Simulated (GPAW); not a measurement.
# Bands by layer and vacuum level of monolayer T-TiS2

Wanted: the bands by layer, the work function or ionisation potential, and valence spectra of monolayer T-TiS2.

Program: GPAW 26.7.0. Level of theory: DFT, PBEsol, PAW datasets of GPAW, plane waves, scalar-relativistic. Results are calculated unless marked as measured.

### Step 1. Starting point

The cell holds 3 atoms: 2 S and 1 Ti. Its edges and angles: a = 3.412 Å, b = 3.412 Å, c = 17.848 Å, α = 90.0°, β = 90.0°, γ = 120.0°. It derives from TiS2. How the cell was made: sheets cut from a layered crystal; 1 sheet. Regions: L1, 1 atom (1 S); L2, 1 atom (1 Ti); L3, 1 atom (1 S). Vacuum lies along c.

Coordinates:

```xyz
3
Lattice="3.4120 0.0000 0.0000 -1.7060 2.9549 0.0000 0.0000 0.0000 17.8475" Properties=species:S:1:pos:R:3
S     0.0000    1.9699   10.3475
Ti    0.0000    0.0000    8.9238
S     1.7060    0.9850    7.5000
```

### Step 2. Relaxation

The cut or typed positions aren't at rest, and spectra shift with geometry, so the relaxation comes first.

The input, run.py:

```python
import json
import numpy as np
from ase import Atoms
from ase.parallel import paropen
from gpaw import GPAW, PW, FermiDirac, Mixer, MixerDif, setup_paths
from ase.constraints import FixAtoms
from ase.optimize import BFGS

setup_paths.insert(0, '.')
atoms = Atoms(['S', 'Ti', 'S'],
              cell=[[3.412, 0.0, 0.0], [-1.706, 2.954879, 0.0], [0.0, 0.0, 17.8475]],
              scaled_positions=[[0.333333, 0.666667, 0.579773], [0.0, 0.0, 0.5], [0.666667, 0.333333, 0.420227]],
              pbc=(True, True, True))
params = dict(mode=PW(420),
              xc='PBEsol',
              kpts={'size': (6, 6, 1), 'gamma': True},
              occupations=FermiDirac(0.02),
              nbands=-8,
              maxiter=200,
              txt='gs.txt',
              mixer=Mixer(0.05, 8, 80))
atoms.calc = calc = GPAW(**params)
opt = BFGS(atoms, trajectory='relax.traj', logfile='relax.log')
done = opt.run(fmax=0.03, steps=45)
atoms.get_potential_energy()
ef = calc.get_fermi_level()
nk, ns = len(calc.get_ibz_k_points()), calc.get_number_of_spins()
out = dict(free=atoms.get_potential_energy(force_consistent=True), ef=ef, nel=calc.get_number_of_electrons(), cell=atoms.cell[:], frac=atoms.get_scaled_positions(wrap=False),
           eig=[[calc.get_eigenvalues(k, s) for k in range(nk)] for s in range(ns)], forces=atoms.get_forces(apply_constraint=False), done=bool(done))
out['v'] = calc.get_electrostatic_potential().mean(axis=(0, 1))
with paropen('out.json', 'w') as f:
    json.dump(out, f, default=lambda a: a.tolist())
```

On the command line:

```sh
$ gpaw-setup -f PBEsol S > setup.log
$ gpaw-setup -f PBEsol Ti > setup.log
$ OMP_NUM_THREADS=1 mpirun -n 4 gpaw python run.py > run.log
```

Numbers of over 12 decimals in the logs are rounded to 6 here.

The log of the run:

```text
__  _  _
 | _ |_)|_||  |
 |__||  | ||/\| - 26.7.0

units:  Angstrom and eV
cores:  4
OpenMP: True

Versions:

Paths:

Git-hashes:

OMP_NUM_THREADS: 1

Environment variables:
  GPAW_CPUPY:          False
  GPAW_DEBUG:          False
  GPAW_MPI_BACKEND:    cgpaw
  GPAW_MPI_OPTIONS:    None
  GPAW_NO_C_EXTENSION: False
  GPAW_NO_GPU_MPI:     False
  GPAW_TRACE:          False
  GPAW_USE_GPUS:       False

Input parameters:
  mode=PW(ecut=420.0),
  kpts=MonkhorstPack(size=(6, 6, 1), gamma=True),
  maxiter=200,
  mixer=Pulay(name='pulay', nmaxold=8, beta=0.05, weight=80, sigma=0.015, g_ss=None),
  nbands=-8,
  occupations=Occupations(name='fermi-dirac', width=0.02, fixmagmom=False),
  xc=XC(name='PBEsol')

Diagonalizing LCAO Hamiltonian
Converting LCAO to pw mode

         S

       Ti
            S

Atoms  # Å, Bohr magnetons
|   | symbol |         x |        y |         z |    initial magnetic moments |
|---|--------|-----------|----------|-----------|-----------------------------|
| 0 |      S | -0.000002 | 1.969920 | 10.347499 | ( 0.0000,  0.0000,  0.0000) |
| 1 |     Ti |  0.000000 | 0.000000 |  8.923750 | ( 0.0000,  0.0000,  0.0000) |
| 2 |      S |  1.706002 | 0.984959 |  7.500001 | ( 0.0000,  0.0000,  0.0000) |

Unit cell  # Å
| periodic |         x |        y |         z |   lengths |     angles |
|----------|-----------|----------|-----------|-----------|------------|
|      yes |  3.412000 | 0.000000 |  0.000000 |  3.412000 |  90.000000 |
|      yes | -1.706000 | 2.954879 |  0.000000 |  3.412000 |  90.000000 |
|      yes |  0.000000 | 0.000000 | 17.847500 | 17.847500 | 119.999997 |

Number of symmetries: 2
Symmetry operations  # r_c * U_cc + t_c -> r_c
|   | kind |            matrix            |
|---|------|------------------------------|
| 0 |  E   |  1, 0, 0,  0, 1, 0,  0, 0, 1 |
| 1 |  i   | -1, 0, 0,  0,-1, 0,  0, 0,-1 |

BZ-sampling:
  Number of BZ points: 36
  Number of IBZ points: 20

  Monkhorst-Pack size: [6, 6, 1]
  Monkhorst-Pack shift: [0.083333, 0.083333, 0.0]

K-points  # in reciprocal-cell coordinates
|     |                                coordinates |     weight |
|-----|--------------------------------------------|------------|
|   0 | (  0.00000000,   0.00000000,   0.00000000) | 0.02777778 |
|   1 | (  0.00000000,   0.16666667,   0.00000000) | 0.05555556 |
|   2 | (  0.00000000,   0.33333333,   0.00000000) | 0.05555556 |
|   3 | (  0.00000000,   0.50000000,   0.00000000) | 0.02777778 |
|   4 | (  0.16666667,  -0.33333333,   0.00000000) | 0.05555556 |
|   5 | (  0.16666667,  -0.16666667,   0.00000000) | 0.05555556 |
|   6 | (  0.16666667,   0.00000000,   0.00000000) | 0.05555556 |
|   7 | (  0.16666667,   0.16666667,   0.00000000) | 0.05555556 |
|   8 | (  0.16666667,   0.33333333,   0.00000000) | 0.05555556 |
|   9 | (  0.16666667,   0.50000000,   0.00000000) | 0.05555556 |
| ... |                                            |            |
|  19 | (  0.50000000,   0.50000000,   0.00000000) | 0.02777778 |

Plane wave coefficients: 3551
Cutoff: 420.0 eV

Spin-components: 1 (collinear spins)
Bands:           20
Projectors:      16
Spin-degeneracy: 2
Datatype:        complex128

  Storage: CPU
  Wave functions: 22_726_400 bytes (5_681_600 per core)
  Projectors: 26_135_360 bytes (6_533_840 per core)

Parallelization:
  kpt:    4
  domain: 1
  band:   1

Density:
  Valence electrons: 24.0
  Components: 1
  Grid points: [18 18 90]
  Charge: 0.0  # |e|

Potential:
  Grid points: [18 18 90]

species:
  S:
    name:    Sulfur
    Z:       16.0
    valence: 6
    core:    10
    charge:  0.0  # [|e|]
    compensation charges:
      type: gauss
      rc: 0.24  # [Å]
      lmax: 2
    cutoffs:
      filter: 1.77  # [Å]
      core: 1.66  # [Å]
    projectors
    | kind |    occ | energy [eV] | rcut [Å] |
    |------|--------|-------------|----------|
    |   3s |  2.000 |     -17.192 |    0.974 |
    |   3p |  4.000 |      -6.978 |    0.979 |
    |    s |        |      10.020 |    0.974 |
    |    p |        |      20.234 |    0.979 |
    |    d |        |       0.000 |    0.900 |

    Using partial waves for S as LCAO basis

  Ti:
    name:    Titanium
    Z:       22.0
    valence: 12
    core:    10
    charge:  0.0  # [|e|]
    compensation charges:
      type: gauss
      rc: 0.38  # [Å]
      lmax: 2
    cutoffs:
      filter: 2.23  # [Å]
      core: 1.02  # [Å]
    projectors
    | kind |    occ | energy [eV] | rcut [Å] |
    |------|--------|-------------|----------|
    |   3s |  2.000 |     -62.441 |    1.270 |
    |   4s |  2.000 |      -4.477 |    1.270 |
    |   3p |  6.000 |     -38.776 |    1.058 |
    |   4p |  0.000 |      -1.449 |    1.058 |
    |   3d |  2.000 |      -4.275 |    1.058 |
    |    d |        |      22.937 |    1.058 |

    Using partial waves for Ti as LCAO basis

Reference energy: -44878.146307  # eV

eigensolver:
  PPCG
  Converge bands: occupied
  niter=2

density mixing:
  Pulay-Mixer
  Linear mixing parameters: 0.05
  Old densities: 8
  Fourier metric: weight=80, sigma=0.015

occupation numbers:
  Fermi-Dirac:
    width: 0.0200  # eV

poisson solver:
  ecut: 3360.0  # eV

xc functional:
  name: PBEsol with 2 nearest neighbor stencil

Initialization done in: 1.657 s

convergence criteria:
- Maximum [total energy] change in last 3 cyles: 0.0005 eV / valence electron
- Maximum integral of absolute [dens]ity change: 0.0001 electrons / valence electron
- Maximum integral of absolute [eigenst]ate change: 4e-08 eV^2 / valence electron
maximum number of iterations: 200

SCF iterations
|iter     |     time |      energy | eigst |  dens |
|---------|----------|-------------|-------|-------|
|iter:   1|       0s |  -20.604608 | +0.11 |       |
|iter:   2|       0s |  -20.355101 | -1.60 | -1.04 |
|iter:   3|       1s |  -19.872866 | -1.59 | -1.11 |
|iter:   4|       1s |  -19.893877 | -2.45 | -1.35 |
|iter:   5|       1s |  -19.796901 | -1.54 | -1.33 |
|iter:   6|       2s |  -19.786734 | -2.24 | -1.58 |
|iter:   7|       2s |  -19.772097 | -2.92 | -1.57 |
|iter:   8|       2s |  -19.757519 | -3.31 | -1.89 |
|iter:   9|       3s |  -19.759420 | -3.19 | -2.23 |
|iter:  10|       3s |  -19.755467c| -4.01 | -2.15 |
|iter:  11|       4s |  -19.754687c| -4.52 | -2.49 |
|iter:  12|       4s |  -19.754562c| -5.43 | -2.84 |
|iter:  13|       4s |  -19.754647c| -4.93 | -3.13 |
|iter:  14|       5s |  -19.754618c| -6.23 | -2.97 |
|iter:  15|       5s |  -19.754544c| -5.98 | -3.04 |
|iter:  16|       5s |  -19.754532c| -6.42 | -3.50 |
|iter:  17|       6s |  -19.754531c| -7.61c| -4.35c|

Converged in 17 steps
SCF loop duration: 6.311 s (0.371 s/step)
Energy contributions relative to reference atoms: (reference = -44878.146307)

Energy contributions:
  Kinetic:          16.120221
  Coulomb:         -19.346386
  Zero:              0.173906
  External:          0.000000
  Xc:              -16.700401
  Entropy:          -0.003741
  Spinorbit:         0.000000
  ----------------------------
  Free energy:     -19.756401
  Extrapolated:    -19.754531

dipole moment: (-5.474268, -9.481711, 0.000004)  # |e|*Ang

Fermi level: -2.086
Eigenvalues  # (at kpt = [0.000, 0.000, 0.000])
| band index |      eig [eV] | occ [0-2] |
|------------|---------------|-----------|
|          0 |       -59.556 |     2.000 |
|        ... |               |           |
|          2 |       -35.849 |     2.000 |
|          3 |       -35.849 |     2.000 |
|          4 |       -15.631 |     2.000 |
|          5 |       -14.407 |     2.000 |
|          6 |        -6.712 |     2.000 |
|          7 |        -4.851 |     2.000 |
|          8 |        -4.851 |     2.000 |
|          9 |        -3.525 |     2.000 |
|         10 |        -2.081 |     0.889 |
|         11 |        -2.081 |     0.889 |
|         12 |        -1.679 |     0.000 |
|         13 |        -1.679 |     0.000 |
|         14 |        -1.052 |     0.000 |
|         15 |         1.522 |     0.000 |
|         16 |         1.522 |     0.000 |
[...]
|        ... |               |           |
[...]
No gap
No difference between direct/indirect transitions

Forces  # eV/Ang
|        x |        y |        z |
|----------|----------|----------|
|  0.00000 |  0.00002 | -0.23866 |  # S    0
|  0.00000 |  0.00000 |  0.00000 |  # Ti   1
| -0.00000 | -0.00002 |  0.23866 |  # S    2

Force computation time: 0.040  # s

         S

       Ti
            S

Atoms  # Å, Bohr magnetons
|   | symbol |         x |        y |         z |    initial magnetic moments |
|---|--------|-----------|----------|-----------|-----------------------------|
| 0 |      S | -0.000002 | 1.969921 | 10.344089 | ( 0.0000,  0.0000,  0.0000) |
| 1 |     Ti |  0.000000 | 0.000000 |  8.923750 | ( 0.0000,  0.0000,  0.0000) |
| 2 |      S |  1.706002 | 0.984958 |  7.503411 | ( 0.0000,  0.0000,  0.0000) |

Unit cell  # Å
| periodic |         x |        y |         z |   lengths |     angles |
|----------|-----------|----------|-----------|-----------|------------|
|      yes |  3.412000 | 0.000000 |  0.000000 |  3.412000 |  90.000000 |
|      yes | -1.706000 | 2.954879 |  0.000000 |  3.412000 |  90.000000 |
|      yes |  0.000000 | 0.000000 | 17.847500 | 17.847500 | 119.999997 |

Initialization done in: 0.119 s

convergence criteria:
- Maximum [total energy] change in last 3 cyles: 0.0005 eV / valence electron
- Maximum integral of absolute [dens]ity change: 0.0001 electrons / valence electron
- Maximum integral of absolute [eigenst]ate change: 4e-08 eV^2 / valence electron
maximum number of iterations: 200

SCF iterations
|iter     |     time |      energy | eigst |  dens |
|---------|----------|-------------|-------|-------|
|iter:   1|       6s |  -19.756771c| -3.96 |       |
|iter:   2|       7s |  -19.756524c| -5.62 | -2.85 |
|iter:   3|       7s |  -19.756321c| -5.46 | -3.02 |
|iter:   4|       7s |  -19.756101c| -4.89 | -3.12 |
|iter:   5|       8s |  -19.756071c| -5.57 | -3.62 |
|iter:   6|       8s |  -19.756035c| -5.47 | -3.44 |
|iter:   7|       9s |  -19.756035c| -7.33 | -3.86 |
|iter:   8|       9s |  -19.756034c| -7.09 | -3.88 |
|iter:   9|       9s |  -19.756034c| -7.59c| -4.33c|

Converged in 9 steps
SCF loop duration: 3.280 s (0.364 s/step)
Energy contributions relative to reference atoms: (reference = -44878.146307)

Energy contributions:
  Kinetic:          16.423206
  Coulomb:         -19.588606
  Zero:              0.172726
  External:          0.000000
  Xc:              -16.761510
  Entropy:          -0.003700
  Spinorbit:         0.000000
  ----------------------------
  Free energy:     -19.757883
  Extrapolated:    -19.756034

dipole moment: (-5.474334, -9.481826, -0.000244)  # |e|*Ang

Fermi level: -2.084
Eigenvalues  # (at kpt = [0.000, 0.000, 0.000])
| band index |      eig [eV] | occ [0-2] |
|------------|---------------|-----------|
[...]
|        ... |               |           |
[...]
|        ... |               |           |
[...]
No gap
No difference between direct/indirect transitions

Forces  # eV/Ang
|        x |        y |        z |
|----------|----------|----------|
|  0.00001 |  0.00002 | -0.20416 |  # S    0
|  0.00000 |  0.00000 |  0.00000 |  # Ti   1
| -0.00001 | -0.00002 |  0.20416 |  # S    2

Force computation time: 0.040  # s

         S

       Ti
            S

Atoms  # Å, Bohr magnetons
|   | symbol |         x |        y |         z |    initial magnetic moments |
|---|--------|-----------|----------|-----------|-----------------------------|
| 0 |      S | -0.000001 | 1.969923 | 10.323917 | ( 0.0000,  0.0000,  0.0000) |
| 1 |     Ti |  0.000000 | 0.000000 |  8.923750 | ( 0.0000,  0.0000,  0.0000) |
| 2 |      S |  1.706001 | 0.984956 |  7.523583 | ( 0.0000,  0.0000,  0.0000) |

Unit cell  # Å
| periodic |         x |        y |         z |   lengths |     angles |
|----------|-----------|----------|-----------|-----------|------------|
|      yes |  3.412000 | 0.000000 |  0.000000 |  3.412000 |  90.000000 |
|      yes | -1.706000 | 2.954879 |  0.000000 |  3.412000 |  90.000000 |
|      yes |  0.000000 | 0.000000 | 17.847500 | 17.847500 | 119.999997 |

Initialization done in: 0.114 s

convergence criteria:
- Maximum [total energy] change in last 3 cyles: 0.0005 eV / valence electron
- Maximum integral of absolute [dens]ity change: 0.0001 electrons / valence electron
- Maximum integral of absolute [eigenst]ate change: 4e-08 eV^2 / valence electron
maximum number of iterations: 200

SCF iterations
|iter     |     time |      energy | eigst |  dens |
|---------|----------|-------------|-------|-------|
|iter:   1|      10s |  -19.783869 | -2.41 |       |
|iter:   2|      10s |  -19.777003 | -4.10 | -2.12 |
|iter:   3|      10s |  -19.769531 | -3.78 | -2.25 |
|iter:   4|      11s |  -19.762608 | -3.40 | -2.36 |
|iter:   5|      11s |  -19.761580c| -4.23 | -2.73 |
|iter:   6|      12s |  -19.760133c| -3.90 | -2.63 |
|iter:   7|      12s |  -19.760154c| -5.37 | -2.88 |
|iter:   8|      12s |  -19.760134c| -5.54 | -3.10 |
|iter:   9|      13s |  -19.760097c| -5.70 | -3.38 |
|iter:  10|      13s |  -19.760095c| -6.84 | -3.86 |
|iter:  11|      13s |  -19.760103c| -7.29 | -4.09c|
|iter:  12|      14s |  -19.760105c| -7.88c| -4.66c|

Converged in 12 steps
SCF loop duration: 4.423 s (0.369 s/step)
Energy contributions relative to reference atoms: (reference = -44878.146307)

Energy contributions:
  Kinetic:          18.200979
  Coulomb:         -21.008382
  Zero:              0.170494
  External:          0.000000
  Xc:              -17.121692
  Entropy:          -0.003008
  Spinorbit:         0.000000
  ----------------------------
  Free energy:     -19.761609
  Extrapolated:    -19.760105

dipole moment: (-5.474572, -9.482239, -0.000035)  # |e|*Ang

Fermi level: -2.075
Eigenvalues  # (at kpt = [0.000, 0.000, 0.000])
| band index |      eig [eV] | occ [0-2] |
|------------|---------------|-----------|
[...]
|        ... |               |           |
[...]
|         12 |        -1.708 |     0.000 |
|         13 |        -1.708 |     0.000 |
|         14 |        -1.000 |     0.000 |
|         15 |         1.613 |     0.000 |
|         16 |         1.613 |     0.000 |
|         17 |         3.155 |     0.000 |
|         18 |         3.487 |     0.000 |
|         19 |         4.177 |     0.000 |

Gap: 0.046 eV
Transition (v -> c):
  (s=0, k=0, n=11, [0.00, 0.00, 0.00]) -> (s=0, k=19, n=12, [0.50, 0.50, 0.00])
Direct/indirect transitions are different
Direct gap: 0.384 eV
Transition at: (s=0, k=0, n=11, [0.00, 0.00, 0.00])

Forces  # eV/Ang
|        x |        y |        z |
|----------|----------|----------|
|  0.00000 |  0.00001 |  0.02399 |  # S    0
|  0.00000 |  0.00000 |  0.00000 |  # Ti   1
| -0.00000 | -0.00001 | -0.02399 |  # S    2

Force computation time: 0.038  # s
```

The job ended after 18 s (4 MPI ranks of Intel Xeon 6975P-C (Granite Rapids), shared host; 70 s of CPU time).

Step by step:

```tsv
step	energy less that of the first step (eV)	largest force (eV/Å)
1	0.0000	0.2387
2	-0.0015	0.2042
3	-0.0056	0.0240
```

The atoms that moved most (Å):

```tsv
atom	dx	dy	dz	length
S1	0.000	0.000	-0.024	0.024
S3	0.000	0.000	0.024	0.024
```

The relaxed structure:

```cif
data_structure
_symmetry_space_group_name_H-M 'P 1'
_symmetry_Int_Tables_number 1
_cell_length_a 3.4120
_cell_length_b 3.4120
_cell_length_c 17.8475
_cell_angle_alpha 90.000
_cell_angle_beta 90.000
_cell_angle_gamma 120.000
_cell_volume 179.94
loop_
_atom_site_label
_atom_site_type_symbol
_atom_site_fract_x
_atom_site_fract_y
_atom_site_fract_z
_atom_site_occupancy
S1 S 0.33333 0.66667 0.57845 1
Ti2 Ti 0.00000 0.00000 0.50000 1
S3 S 0.66667 0.33333 0.42155 1
```

Numbers from this step:

| Item | Value |
| --- | --- |
| free energy | -19.76 eV |
| Fermi energy | -2.075 eV |

The relaxation ends 1.9 meV an atom lower, with a reported largest force of 0.024 eV/Å.

(Part 1 of 3 ends here.)

[Logs are printed without paths, hosts, clocks, repeated set-up lines and the standing remarks that a program may print on its own settings, such as how far it seeks lower states.]

[Hosts, paths, dates, database ids (printed as entryN), source tags and the programs' standing remarks are cut or masked in the printed files.]

[Maps of the electrostatic potential energy from the unnamed code leave out the sawtooth potential of an applied field or a dipole correction, so their vacuum need not be flat; work functions include it.]
